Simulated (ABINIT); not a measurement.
SiO2 (P4_32_12), treated twice.

```xyz
12
Lattice="4.9329 0.0000 0.0000 0.0000 4.9329 0.0000 0.0000 0.0000 6.4645" Properties=species:S:1:pos:R:3 pbc="T T T"
Si    4.0337    4.0337    3.2323
Si    3.3657    1.5672    1.6161
Si    0.8992    0.8992    0.0000
Si    1.5672    3.3657    4.8484
O     1.3237    1.7984    5.1841
O     0.6681    3.7901    3.5680
O     3.6092    3.1345    1.9518
O     4.2648    1.1428    0.3357
O     3.7901    0.6681    2.8965
O     3.1345    3.6092    4.5127
O     1.1428    4.2648    6.1288
O     1.7984    1.3237    1.2804
```

The cell and positions come from the Crystallography Open Database and are kept as given unless a step says otherwise.

The first (ABINIT, G0W0 on LDA, norm-conserving files, 2×2×2 mesh, 247 bands, screening to 106.1 eV, Godby-Needs plasmon pole) moved the gap on the mesh from 5.52 eV to 8.43 eV.

What gap does the second give (ABINIT, evGW0 on LDA, norm-conserving files, 2×2×2 mesh, 247 bands, screening to 106.1 eV, Godby-Needs plasmon pole, carried to self-consistency)?

8.84 eV, that is +0.41 eV from the first. Updating the levels in G widens the gap a little.

The 2×2×2 mesh is coarse for this cell, which bears on the long-range parts of exchange and screening.

Measured cost of this study's runs, whether or not they are used above (ABINIT, LDA, SiO2, 12 atoms, cutoff 36 Ha), all on 4 MPI ranks of Arm Neoverse V2, shared host:

| run | k-mesh | bands | screening cutoff | frequencies | runs | wall time |
| --- | --- | --- | --- | --- | --- | --- |
| SCF | 4×4×4 | – | – | – | 1 | 87 s |
| states at fixed density | 2×2×2 | 271 | – | – | 1 | 4.2 min |
| screening | 2×2×2 | 247 | 3.9 Ha | plasmon pole | 1 | 3.4 min |
| G0W0 self-energy | 2×2×2 | 247 | 3.9 Ha | plasmon pole | 1 | 77 s |
| evGW0 self-energy, one cycle | 2×2×2 | 247 | 3.9 Ha | plasmon pole | 3 | 9.1 to 9.3 min each |

Each time is that of one step. Some steps read the files of earlier runs, which need not all be listed here.

[Paths, hosts, dates, memory and timing lines, banners, echoed tables and standing remarks are left out of the program output.]

[Logs are printed without paths, hosts, clocks, repeated set-up lines and the standing remarks that a program may print on its own settings, such as how far it seeks lower states.]

[Runs of the session that timed out or met a known fault of the program may be left out.]

[Hosts, paths, dates, database ids (printed as entryN), source tags and the programs' standing remarks are cut or masked in the printed files.]

[G0W0 gaps are taken among the corrected bands and points alone; a level outside them can change the order at an edge.]

[Where the unnamed code stands beside ABINIT at settings called matched, ABINIT's density can come from a denser mesh and the files from another edition; pairs whose starting gaps differed by over 0.03 eV were left out, so agreement reads better than it is.]
